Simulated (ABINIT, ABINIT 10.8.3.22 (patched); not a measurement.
## How slowly RPA converges: CaF2 (Fluorite)

How does the RPA correlation energy of CaF2 (Fluorite) approach its basis limit?

Calculated with ABINIT 10.8.3.22 (patched build); LDA and many-body steps on it, plane waves.

Most raw output is cut from this account.

### 1. The structure

Symmetry: Fm-3m, No. 225, cubic system. The conventional cell has a = 5.462 Å, b = 5.462 Å, c = 5.462 Å, α = 90.00°, β = 90.00°, γ = 90.00°. Nearest to Ca lie 8 F at 2.37 Å. F has 4 Ca at 2.37 Å nearest. Farther neighbours and most contacts between anions are not listed.

The cell and positions come from the Crystallography Open Database and are kept as given unless a step says otherwise.

### 2. Empty states on the mesh, 4×4×4 mesh, 145 bands

This step: ABINIT 10.8.3.22 (patched build); DFT, LDA, plane waves, norm-conserving pseudopotentials.

The sums over transitions need many empty states on a uniform mesh; this step solves for them.

File run.abi:

```
acell 3*1.0 Angstrom
rprim 
  0.000000000000 2.731000000000 2.731000000000
  2.731000000000 0.000000000000 2.731000000000
  2.731000000000 2.731000000000 -0.000000000000
ntypat 2
znucl 20 9
natom 3
typat 1 2 2
xred 
  0.000000000000 0.000000000000 0.000000000000
  0.250000000000 0.250000000000 0.250000000000
  0.750000000000 0.750000000000 0.750000000000
pp_dirpath "pseudos"
pseudos "Ca.upf, F.upf"
ecut 36
ngkpt 4 4 4
nshiftk 1
shiftk 0 0 0
kptopt 1
chksymbreak 0
iscf -2
irdden 1
istwfk *1
nband 145
nbdbuf 12
tolwfr 1e-09
nstep 60
prtvol 0
indata_prefix "in"
outdata_prefix "out"
tmpdata_prefix "tmp"
```

On the command line:

```
$ abinit run.abi > log
```

Run time: 97 s. Hardware: 1 MPI rank of Arm Neoverse V1, shared host; peak memory 0.12 GiB.

This step gave:

```yaml
gap: 6.948 eV
k_of_the_valence_top: 0.5, 0.5, 0
k_of_the_conduction_bottom: 0, 0, 0
least_direct_gap: 7.206 eV
k_points_computed: 8
lowest_point_of_the_top_converged_band_above_the_valence_top: 111.3308 eV
```

On this mesh the gap is 6.948 eV.

The density comes from a self-consistent run that is not shown.

### 3. RPA energy: 4×4×4 mesh, 31 bands, screening to 43.5 eV

The RPA dielectric matrix is built and inverted for each q.

This step: RPA screening on LDA, plane waves, norm-conserving pseudopotentials.

run.abi, as its differences from that of step 2:

```diff
@@ -21,10 +21,15 @@
 chksymbreak 0
-iscf -2
-irdden 1
 istwfk *1
-nband 145
-nbdbuf 12
-tolwfr 1e-09
-nstep 60
-prtvol 0
+occopt 1
+irdwfk 1
+optdriver 3
+nband 31
+ecuteps 1.6
+inclvkb 2
+awtr 1
+symchi 1
+gwcalctyp 1
+nfreqre 0
+nfreqim 8
+gwrpacorr 1
 indata_prefix "in"
```

On the command line:

```
$ abinit run.abi > log
```

Elapsed: 11 s, on 1 MPI rank; peak memory 0.17 GiB.

Numbers from this step:

```
ε∞ with local fields, on this mesh, along the program's q direction : 2.246
the same without local fields                                       : 2.352
plasma frequency                                                    : 28.50 eV
plane waves in the screening matrix                                 : 27
RPA correlation energy                                              : -5.389 eV
```

Local fields lower ε∞ by 4 %. On a Γ-centred mesh this coarse the value itself is usually too large, while a short band sum pulls it down.

### 4. RPA energy: 4×4×4 mesh, 54 bands, screening to 70.7 eV

run.abi, as its differences from that of step 3:

```diff
@@ -25,4 +25,4 @@
 optdriver 3
-nband 31
-ecuteps 1.6
+nband 54
+ecuteps 2.6
 inclvkb 2
```

On the command line:

```
$ abinit run.abi > log
```

The job ended after 27 s (1 MPI rank; peak memory 0.19 GiB).

This step gave:

```
ε∞ with local fields, on this mesh, along the program's q direction : 2.255
the same without local fields                                       : 2.411
plasma frequency                                                    : 28.50 eV
plane waves in the screening matrix                                 : 59
RPA correlation energy                                              : -11.57 eV
```

### 5. RPA energy: 4×4×4 mesh, 90 bands, screening to 108.8 eV

run.abi, as its differences from that of step 4:

```diff
@@ -25,4 +25,4 @@
 optdriver 3
-nband 54
-ecuteps 2.6
+nband 90
+ecuteps 4
 inclvkb 2
```

On the command line:

```
$ abinit run.abi > log
```

It took 68 s on 1 MPI rank; peak memory 0.28 GiB.

This step gave:

* ε∞ with local fields, on this mesh, along the program's q direction: 2.249
* the same without local fields: 2.429
* plasma frequency: 28.50 eV
* plane waves in the screening matrix: 113
* RPA correlation energy: -17.73 eV

### 6. RPA energy: 4×4×4 mesh, 133 bands, screening to 144.2 eV

run.abi, as its differences from that of step 5:

```diff
@@ -25,4 +25,4 @@
 optdriver 3
-nband 90
-ecuteps 4
+nband 133
+ecuteps 5.3
 inclvkb 2
```

On the command line:

```
$ abinit run.abi > log
```

Elapsed: 2.8 min, on 1 MPI rank; peak memory 0.44 GiB.

Numbers from this step:

```
ε∞ with local fields, on this mesh, along the program's q direction : 2.248
the same without local fields                                       : 2.433
plasma frequency                                                    : 28.50 eV
plane waves in the screening matrix                                 : 169
RPA correlation energy                                              : -22.10 eV
```

### 7. RPA energy: 4×4×4 mesh, 54 bands, screening to 136.1 eV, 4 frequencies

run.abi, as its differences from that of step 6:

```diff
@@ -25,4 +25,4 @@
 optdriver 3
-nband 133
-ecuteps 5.3
+nband 54
+ecuteps 5
 inclvkb 2
@@ -32,3 +32,3 @@
 nfreqre 0
-nfreqim 8
+nfreqim 4
 gwrpacorr 1
```

On the command line:

```
$ abinit run.abi > log
```

It took 37 s on 1 MPI rank; peak memory 0.22 GiB.

This step gave:

```
ε∞ with local fields, on this mesh, along the program's q direction : 2.237
the same without local fields                                       : 2.411
plasma frequency                                                    : 28.50 eV
plane waves in the screening matrix                                 : 137
RPA correlation energy                                              : -15.00 eV
```

### 8. The rungs together

Times are wall times on 1 MPI rank of Arm Neoverse V1, shared host, good to a factor of about two.

```
bands  cutoff (eV)  plane waves  frequencies  E_c (eV/atom)     time
   31         43.5           27            8         -1.796     11 s
   54         70.7           59            8         -3.857     27 s
   90        108.8          113            8         -5.911     68 s
  133        144.2          169            8         -7.367  2.8 min
   54        136.1          137            4         -4.999     37 s
```

### 9. Results

```json
{
  "4×4×4 mesh, 31 bands, screening to 43.5 eV": "-1.796 eV/atom",
  "4×4×4 mesh, 54 bands, screening to 70.7 eV": "-3.857 eV/atom",
  "4×4×4 mesh, 90 bands, screening to 108.8 eV": "-5.911 eV/atom",
  "4×4×4 mesh, 133 bands, screening to 144.2 eV": "-7.367 eV/atom",
  "limit by the two highest rungs": "-10.14 eV/atom"
}
```

**Reading.** Rows off the diagonal of bands and cutoff are checks and stay out of the ladder. The energy is still falling: −1.456 eV/atom over the last rung. A line in cutoff^(−3/2) puts the limit near -10.14 eV/atom, 38 % beyond the top rung; the pair below gives -8.17, so the estimate is rough. The value holds the valence electrons of these pseudopotentials alone, on one mesh; differences between structures converge far faster than the total.

[Paths, hosts, dates, memory and timing lines, banners, echoed tables and standing remarks are left out of the program output.]

[Logs are printed without paths, hosts, clocks, repeated set-up lines and the standing remarks that a program may print on its own settings, such as how far it seeks lower states.]

[Runs of the session that timed out or met a known fault of the program may be left out.]

[Hosts, paths, dates, database ids (printed as entryN), source tags and the programs' standing remarks are cut or masked in the printed files.]

[G0W0 gaps are taken among the corrected bands and points alone; a level outside them can change the order at an edge.]

[Where the unnamed code stands beside ABINIT at settings called matched, ABINIT's density can come from a denser mesh and the files from another edition; pairs whose starting gaps differed by over 0.03 eV were left out, so agreement reads better than it is.]
